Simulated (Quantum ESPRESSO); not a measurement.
# PtSe2: valence-band photoemission, part 6 of 16

Aim: the valence spectrum of PtSe2 from He I to hard X-rays, and which orbitals make each feature.

From the literature, measured:
- Band energy, bulk type-II Dirac point on Gamma-A at kz = 0.37 c*, against Fermi level: -1.48 eV (ARPES; single crystal cleaved in situ; 20 K). “Experimental evidence of type-II Dirac fermions in PtSe2”, 2017, arxiv:1703.04242.

Quantum ESPRESSO 7.5; DFT, PBE, plane waves, ultrasoft GBRV pseudopotentials, scalar-relativistic (the session's first sound run).

So far. Step 5 (The base run: bands): Of the bands kept, 3 cross the Fermi level on this path. Step 6 (With spin–orbit coupling: self-consistent run): The run ends at a pressure of 7.50 GPa, with forces up to 0.58 eV/Å.

The database entry behind the starting cell has ideal inner coordinates that were not refined, so it need not match the best structure at ambient conditions.

## 7. With spin–orbit coupling: levels for the DOS

Level of this step: DFT, PBE, plane waves, norm-conserving PseudoDojo pseudopotentials, with spin-orbit coupling (Quantum ESPRESSO).

The levels for the density of states are solved on the fixed potential, without another SCF cycle.

Input file nscf.in:

```
&control
  calculation = 'nscf'
  prefix = 'pes'
  outdir = './tmp'
  pseudo_dir = './pp'
  verbosity = 'high'
/
&system
  ibrav = 0
  nat = 3
  ntyp = 2
  ecutwfc = 86.0
  ecutrho = 344.0
  occupations = 'smearing'
  nbnd = 70
  smearing = 'fd'
  degauss = 0.00147
  noncolin = .true.
  lspinorb = .true.
/
&electrons
  conv_thr = 1.8e-08
  mixing_beta = 0.5
  electron_maxstep = 120
  diago_full_acc = .true.
/
ATOMIC_SPECIES
Pt 195.0840 Pt.upf
Se 78.9710 Se.upf
CELL_PARAMETERS angstrom
 3.724000000 0.000000000 0.000000000
 -1.862000000 3.225078604 0.000000000
 0.000000000 0.000000000 5.062000000
ATOMIC_POSITIONS crystal
Pt 0.000000000 0.000000000 0.000000000
Se 0.666666667 0.333333333 0.750000000
Se 0.333333333 0.666666667 0.250000000
K_POINTS automatic
12 12 8 0 0 0
```

Started as:

```bash
$ OMP_NUM_THREADS=1 mpirun -n 4 pw.x -nk 4 -in nscf.in > nscf.out
```

Output:

```text
[banner, memory and clock lines left out]
Program PWSCF v.7.5 starts

          URL

     Atomic positions and unit cell read from directory:
     ./tmp/pes.save/

     Message from routine setup:
     using ibrav=0 with symmetry is DISCOURAGED, use correct ibrav instead

     G-vector sticks info

     bravais-lattice index     =            0
     lattice parameter (alat)  =       7.0373  a.u.
     unit-cell volume          =     410.2690 (a.u.)^3
     number of atoms/cell      =            3
     number of atomic types    =            2
     number of electrons       =        50.00
     number of Kohn-Sham states=           70
     kinetic-energy cutoff     =      86.0000  Ry
     charge density cutoff     =     344.0000  Ry
     Exchange-correlation= PBE
                           (   1   4   3   4   0   0   0)
     Non magnetic calculation with spin-orbit

     celldm(1)=   7.037340  celldm(2)=   0.000000  celldm(3)=   0.000000
     celldm(4)=   0.000000  celldm(5)=   0.000000  celldm(6)=   0.000000

     crystal axes: (cart. coord. in units of alat)
               a(1) = (   1.000000   0.000000   0.000000 )
               a(2) = (  -0.500000   0.866025   0.000000 )
               a(3) = (   0.000000   0.000000   1.359291 )

     reciprocal axes: (cart. coord. in units 2 pi/alat)
               b(1) = (  1.000000  0.577350 -0.000000 )
               b(2) = (  0.000000  1.154701  0.000000 )
               b(3) = (  0.000000 -0.000000  0.735678 )

     PseudoPot. # 1 for Pt read from file:
     ./pp/Pt.upf
     Pseudo is Norm-conserving + core correction, Zval = 18.0
     Generated using ONCVPSP code by D. R. Hamann
     Using radial grid of 1374 points, 14 beta functions with:
                l(1) =   0
                l(2) =   0
                l(3) =   1
                l(4) =   1
                l(5) =   1
                l(6) =   1
                l(7) =   2
                l(8) =   2
                l(9) =   2
               l(10) =   2
               l(11) =   3
               l(12) =   3
               l(13) =   3
               l(14) =   3

     PseudoPot. # 2 for Se read from file:
     ./pp/Se.upf
     Pseudo is Norm-conserving + core correction, Zval = 16.0
     Generated using ONCVPSP code by D. R. Hamann
     Using radial grid of 1214 points, 10 beta functions with:
                l(1) =   0
                l(2) =   0
                l(3) =   1
                l(4) =   1
                l(5) =   1
                l(6) =   1
                l(7) =   2
                l(8) =   2
                l(9) =   2
               l(10) =   2

     atomic species   valence    mass     pseudopotential
     Pt               18.00   195.08400     Pt( 1.00)
     Se               16.00    78.97100     Se( 1.00)

     12 Sym. Ops., with inversion, found

                                    s                        frac. trans.

      isym =  1     identity

 cryst.   s( 1) = (     1          0          0      )
                  (     0          1          0      )
                  (     0          0          1      )

 cart.    s( 1) = (  1.0000000 -0.0000000  0.0000000 )
                  (  0.0000000  1.0000000  0.0000000 )
                  (  0.0000000  0.0000000  1.0000000 )

      isym =  2     180 deg rotation - cart. axis [1,0,0]

 cryst.   s( 2) = (     1          0          0      )
                  (    -1         -1          0      )
                  (     0          0         -1      )

 cart.    s( 2) = (  1.0000000 -0.0000000  0.0000000 )
                  (  0.0000000 -1.0000000  0.0000000 )
                  (  0.0000000  0.0000000 -1.0000000 )

      isym =  3     120 deg rotation - cryst. axis [0,0,1]

 cryst.   s( 3) = (     0          1          0      )
                  (    -1         -1          0      )
                  (     0          0          1      )

 cart.    s( 3) = ( -0.5000000 -0.8660254  0.0000000 )
                  (  0.8660254 -0.5000000  0.0000000 )
                  (  0.0000000  0.0000000  1.0000000 )

      isym =  4     120 deg rotation - cryst. axis [0,0,-1]

 cryst.   s( 4) = (    -1         -1          0      )
                  (     1          0          0      )
                  (     0          0          1      )

 cart.    s( 4) = ( -0.5000000  0.8660254  0.0000000 )
                  ( -0.8660254 -0.5000000  0.0000000 )
                  (  0.0000000  0.0000000  1.0000000 )

      isym =  5     180 deg rotation - cryst. axis [0,1,0]

 cryst.   s( 5) = (    -1         -1          0      )
[...]
cart.    s( 5) = ( -0.5000000 -0.8660254  0.0000000 )
[...]
isym =  6     180 deg rotation - cryst. axis [1,1,0]

 cryst.   s( 6) = (     0          1          0      )
[...]
cart.    s( 6) = ( -0.5000000  0.8660254  0.0000000 )
[...]
isym =  7     inversion

 cryst.   s( 7) = (    -1          0          0      )
[...]
cart.    s( 7) = ( -1.0000000  0.0000000  0.0000000 )
[...]
isym =  8     inv. 180 deg rotation - cart. axis [1,0,0]

 cryst.   s( 8) = (    -1          0          0      )
[...]
cart.    s( 8) = ( -1.0000000  0.0000000  0.0000000 )
[...]
isym =  9     inv. 120 deg rotation - cryst. axis [0,0,1]

 cryst.   s( 9) = (     0         -1          0      )
[...]
cart.    s( 9) = (  0.5000000  0.8660254  0.0000000 )
[...]
isym = 10     inv. 120 deg rotation - cryst. axis [0,0,-1]

 cryst.   s(10) = (     1          1          0      )
[...]
cart.    s(10) = (  0.5000000 -0.8660254  0.0000000 )
[...]
isym = 11     inv. 180 deg rotation - cryst. axis [0,1,0]

 cryst.   s(11) = (     1          1          0      )
                  (     0         -1          0      )
                  (     0          0          1      )

 cart.    s(11) = (  0.5000000  0.8660254  0.0000000 )
                  (  0.8660254 -0.5000000  0.0000000 )
                  (  0.0000000  0.0000000  1.0000000 )

      isym = 12     inv. 180 deg rotation - cryst. axis [1,1,0]

 cryst.   s(12) = (     0         -1          0      )
                  (    -1          0          0      )
                  (     0          0          1      )

 cart.    s(12) = (  0.5000000 -0.8660254  0.0000000 )
                  ( -0.8660254 -0.5000000  0.0000000 )
                  (  0.0000000  0.0000000  1.0000000 )

   Cartesian axes

     site n.     atom                  positions (alat units)
         1        Pt     tau(   1) = (   0.0000000   0.0000000   0.0000000  )
[...]
Computing kpt #:    33  of    33 on this pool

     ethr =  3.60E-11,  avg # of iterations = 41.9

     End of band structure calculation

          k = 0.0000 0.0000 0.0000 (  5555 PWs)   bands (ev):

   -85.6259 -85.6259 -50.9100 -50.9100 -36.0031 -36.0031 -35.9349 -35.9349
   -35.2932 -35.2932 -35.2784 -35.2784 -35.2647 -35.2647 -35.2556 -35.2556
   -34.4051 -34.4051 -34.4021 -34.4021 -34.3816 -34.3816 -34.3724 -34.3724
   -34.3681 -34.3681 -34.3665 -34.3665  -1.8983  -1.8983   0.9270   0.9270
     6.5805   6.5805   7.0618   7.0618   7.3850   7.3850   9.5851   9.5851
     9.8758   9.8758  11.3539  11.3539  12.4255  12.4255  12.9802  12.9802
    14.2683  14.2683  15.2426  15.2426  15.3504  15.3504  17.3721  17.3721
    18.0294  18.0294  20.6988  20.6988  21.3768  21.3768  25.6243  25.6243
    25.6481  25.6481  26.0135  26.0135  26.3403  26.3403

     occupation numbers
     1.0000   1.0000   1.0000   1.0000   1.0000   1.0000   1.0000   1.0000
     1.0000   1.0000   1.0000   1.0000   1.0000   1.0000   1.0000   1.0000
     1.0000   1.0000   1.0000   1.0000   1.0000   1.0000   1.0000   1.0000
     1.0000   1.0000   1.0000   1.0000   1.0000   1.0000   1.0000   1.0000
     1.0000   1.0000   1.0000   1.0000   1.0000   1.0000   1.0000   1.0000
     1.0000   1.0000   1.0000   1.0000   1.0000   1.0000   1.0000   1.0000
     0.0000   0.0000   0.0000   0.0000   0.0000   0.0000   0.0000   0.0000
     0.0000   0.0000   0.0000   0.0000   0.0000   0.0000   0.0000   0.0000
     0.0000   0.0000   0.0000   0.0000   0.0000   0.0000

          k = 0.0000 0.0000 0.0920 (  5524 PWs)   bands (ev):

[...]
25.3810  25.3810  25.3888  25.3888  25.8432  25.8432

     occupation numbers
[...]
0.0000   0.0000   0.0000   0.0000   0.0000   0.0000

          k = 0.0000 0.0000 0.1839 (  5536 PWs)   bands (ev):

[...]
24.3380  24.3380  24.4691  24.4691  25.1065  25.1065

     occupation numbers
[...]
0.0000   0.0000   0.0000   0.0000   0.0000   0.0000

          k = 0.0000 0.0000 0.2759 (  5566 PWs)   bands (ev):

[...]
23.8012  23.8012  23.8931  23.8931  23.9428  23.9428

     occupation numbers
[...]
0.0000   0.0000   0.0000   0.0000   0.0000   0.0000

          k = 0.0000 0.0000-0.3678 (  5500 PWs)   bands (ev):

[...]
23.3901  23.3901  23.7015  23.7015  23.7766  23.7766

     occupation numbers
[...]
0.0000   0.0000   0.0000   0.0000   0.0000   0.0000

          k = 0.0000 0.0962 0.0000 (  5538 PWs)   bands (ev):

[...]
24.8928  24.8928  25.1803  25.1803  26.0778  26.0778

     occupation numbers
[...]
0.0000   0.0000   0.0000   0.0000   0.0000   0.0000

          k = 0.0000 0.0962 0.0920 (  5536 PWs)   bands (ev):

[...]
24.7447  24.7447  25.5475  25.5475  25.9321  25.9321

     occupation numbers
[...]
0.0000   0.0000   0.0000   0.0000   0.0000   0.0000

          k = 0.0000 0.0962 0.1839 (  5548 PWs)   bands (ev):

[...]
24.2101  24.2101  24.9102  24.9102  25.9565  25.9565

     occupation numbers
[...]
0.0000   0.0000   0.0000   0.0000   0.0000   0.0000

          k = 0.0000 0.0962 0.2759 (  5540 PWs)   bands (ev):

[...]
occupation numbers
[...]
k = 0.0000 0.0962-0.3678 (  5540 PWs)   bands (ev):

[...]
occupation numbers
[...]
k = 0.0000 0.1925 0.0000 (  5544 PWs)   bands (ev):

[...]
occupation numbers
[...]
k = 0.0000 0.1925 0.0920 (  5540 PWs)   bands (ev):

[...]
occupation numbers
[...]
k = 0.0000 0.1925 0.1839 (  5532 PWs)   bands (ev):

[...]
occupation numbers
[...]
k = 0.0000 0.1925 0.2759 (  5524 PWs)   bands (ev):

[...]
occupation numbers
[...]
k = 0.0000 0.1925-0.3678 (  5534 PWs)   bands (ev):

[...]
occupation numbers
[...]
k = 0.0000 0.2887 0.0000 (  5534 PWs)   bands (ev):

[...]
occupation numbers
[...]
k = 0.0000 0.2887 0.0920 (  5538 PWs)   bands (ev):

[...]
k = 0.0000 0.2887 0.1839 (  5548 PWs)   bands (ev):

[...]
k = 0.0000 0.2887 0.2759 (  5531 PWs)   bands (ev):

[...]
k = 0.0000 0.2887-0.3678 (  5528 PWs)   bands (ev):

[...]
k = 0.0000 0.3849-0.3678 (  5528 PWs)   bands (ev):

[...]
k = 0.0000 0.4811-0.3678 (  5522 PWs)   bands (ev):

[...]
k = 0.0000-0.5774 0.0000 (  5512 PWs)   bands (ev):

[...]
k = 0.0000-0.5774 0.0920 (  5502 PWs)   bands (ev):

[...]
k = 0.0000-0.5774 0.1839 (  5518 PWs)   bands (ev):

[...]
k = 0.0000-0.5774 0.2759 (  5522 PWs)   bands (ev):

[...]
k = 0.0000-0.5774-0.3678 (  5520 PWs)   bands (ev):

[...]
k = 0.0833 0.1443-0.3678 (  5518 PWs)   bands (ev):

[...]
k = 0.0833 0.2406-0.3678 (  5526 PWs)   bands (ev):

[...]
1.0000   1.0000   1.0000   1.0000   1.0000  
[... cut ...]
76
[...]
k = 0.1667 0.2887-0.3678 (  5534 PWs)   bands (ev):

[...]
k = 0.1667 0.3849 0.0000 (  5526 PWs)   bands (ev):

[...]
k = 0.1667 0.3849 0.0920 (  5523 PWs)   bands (ev):

[...]
occupation numbers
[...]
k = 0.1667 0.3849 0.1839 (  5526 PWs)   bands (ev):

[...]
occupation numbers
[...]
k = 0.1667 0.3849 0.2759 (  5543 PWs)   bands (ev):

[...]
occupation numbers
[...]
k = 0.1667 0.3849-0.3678 (  5530 PWs)   bands (ev):

[...]
occupation numbers
[...]
k = 0.1667 0.4811 0.0000 (  5507 PWs)   bands (ev):

[...]
24.4425  24.4425  26.5279  26.5279  27.6055  27.6055

     occupation numbers
[...]
0.0000   0.0000   0.0000   0.0000   0.0000   0.0000

          k = 0.1667 0.4811 0.0920 (  5517 PWs)   bands (ev):

[...]
24.9754  24.9754  25.7588  25.7588  27.7767  27.7767

     occupation numbers
[...]
0.0000   0.0000   0.0000   0.0000   0.0000   0.0000

          k = 0.1667 0.4811 0.1839 (  5516 PWs)   bands (ev):

[...]
24.6650  24.6650  25.5081  25.5081  26.8428  26.8428

     occupation numbers
[...]
0.0000   0.0000   0.0000   0.0000   0.0000   0.0000

          k = 0.1667 0.4811 0.2759 (  5535 PWs)   bands (ev):

[...]
24.0319  24.0319  25.2656  25.2656  25.8966  25.8966

     occupation numbers
[...]
1.0000   1.0000   0.0000   0.0000   0.0000   0.0000   0.0000   0.0000
     0.0000   0.0000   0.0000   0.0000   0.0000   0.0000   0.0000   0.0000
     0.0000   0.0000   0.0000   0.0000   0.0000   0.0000

          k = 0.1667 0.4811-0.3678 (  5538 PWs)   bands (ev):

   -85.6258 -85.6258 -50.9114 -50.9114 -36.0053 -36.0053 -35.9390 -35.9390
   -35.2918 -35.2918 -35.2861 -35.2861 -35.2625 -35.2625 -35.2568 -35.2568
   -34.4041 -34.4041 -34.4022 -34.4022 -34.3797 -34.3797 -34.3780 -34.3780
   -34.3668 -34.3668 -34.3650 -34.3650  -0.0827  -0.0827   0.1430   0.1430
     6.5848   6.5848   7.3181   7.3181   8.1149   8.1149   9.0201   9.0201
     9.1609   9.1609  10.1683  10.1683  10.6634  10.6634  11.3571  11.3571
    11.9127  11.9127  15.1847  15.1847
```

The job ended after 7 min (4 MPI ranks of Arm Neoverse V2, shared host; 28 min of CPU time).

Numbers from this step:

* Fermi energy: 13.91 eV

[end of part 6 of 16]

[Logs are printed without paths, hosts, clocks, repeated set-up lines and the standing remarks that a program may print on its own settings, such as how far it seeks lower states.]

[Hosts, paths, dates, database ids (printed as entryN), source tags and the programs' standing remarks are cut or masked in the printed files.]

[Maps of the electrostatic potential energy from the unnamed code leave out the sawtooth potential of an applied field or a dipole correction, so their vacuum need not be flat; work functions include it.]

[Peak lists hold at most the 14 tallest peaks of each spectrum; further lines can be left out.]
